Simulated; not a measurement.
## Mg2Ge (Fm-3m): mode 4 T1u against carriers, fitted and tested on a withheld row

The database entry behind the starting cell differs from later determinations by our own check (0.1 to 0.3 % short, probably kX units), so it need not match the best structure at ambient conditions.

System: Mg2Ge (Fm-3m), 2 Mg and 1 Ge in the cell. Cell as run: a = 4.445, b = 4.445, c = 4.445 Å, angles 60.0, 60.0, 60.0°, 3 atoms. From the study “Mg2Ge (Fm-3m): zone-centre modes against carrier density”.

Method: DFT LDA, scalar-relativistic, plane waves, PAW; PAW set soft_1. Settings shared by all rows: cutoff 420 eV. At 2 and 10 × 10²⁰ cm⁻³ the coarser mesh moves the optical modes by up to 0.09 cm⁻¹, a measure of the error left by the mesh there. The response is adiabatic: the carriers follow the ions at once. Where they cannot, as for a zone-centre mode faster than their scattering, measured shifts differ, and line shapes are not given here. The background stands for dopants without their size, scattering or local bonds, and the cell is that of the neutral crystal, although carriers also change the volume at rest, which would shift the modes as well. In a polar crystal the carriers also screen the field of the longitudinal modes, often the largest effect; only modes without that field are treated here.

Electrons count positive and holes negative; without the LO-TO term; modes are tracked from the neutral crystal by their patterns, and those within 0.3 cm⁻¹ of each other stand once; the cell of the neutral crystal is kept and the atoms are relaxed where symmetry leaves them free; all runs use 30×30×30 k points and Fermi-Dirac smearing of 0.03 eV.

Results; the value marked ? is withheld:

| carriers (10²⁰ cm⁻³) | mode 4 T1u (cm⁻¹) |
| --- | --- |
| 0 | 221.83 |
| 1 | 221.71 |
| 2 | 221.60 |
| 4 | 221.37 |
| 6 | 221.15 |
| 10 | ? |
| 15 | 220.22 |

**Question.** Choose a law, fit it, and give the withheld mode 4 T1u (carriers = 10 10²⁰ cm⁻³).

**Law.** No simple law fixes the shift; it is smooth in the density once the band edge is well sampled, so an empirical parabola is fitted to the doped rows. In symbols, ω = c0 + c1 x + c2 x², x in 10²⁰ cm⁻³, with mode 4 T1u in cm⁻¹.

**Fit.** Least squares on 5 rows gives c0 = 221.828, c1 = -0.11686 and c2 = 6.4301e-4.

| carriers (10²⁰ cm⁻³) | computed | fit | computed − fit |
| --- | --- | --- | --- |
| 1 | 221.71 | 221.712 | -0.002 |
| 2 | 221.60 | 221.597 | 0.003 |
| 4 | 221.37 | 221.371 | -0.001 |
| 6 | 221.15 | 221.150 | 0.000 |
| 15 | 220.22 | 220.220 | 0.000 |

At x = 4 the slope c1 + 2 c2 x is -0.112 cm⁻¹ for each 10²⁰ cm⁻³.

**Prediction.** At carriers = 10 10²⁰ cm⁻³ the law predicts 220.724 cm⁻¹. The computed value is 220.72 cm⁻¹, within one unit of its last digit of the prediction. The row lies between fitted rows, so this is an interpolation. The miss is of the size of the rounding of the printed values.

Wall times in the study that this comes from, which may hold more runs than are used here (LDA, Mg2Ge, 3 atoms, cutoff 420 eV), all on 8 threads of Arm Neoverse V1, shared host:

| run | charge | k-mesh | runs | wall time |
| --- | --- | --- | --- | --- |
| cell relaxation | 0 | 10×10×10 to 12×12×12 | 2 | 2.4 to 2.5 s each |
| SCF | -0.09317 to 0 | 30×30×30 | 7 | 6.2 to 8.4 s each |
| DFPT phonons | -0.09317 to 0 | 24×24×24 to 30×30×30 | 9 | 63 s to 2 min each |

[Hosts, paths, dates, database ids (printed as entryN), source tags and the programs' standing remarks are cut or masked in the printed files.]
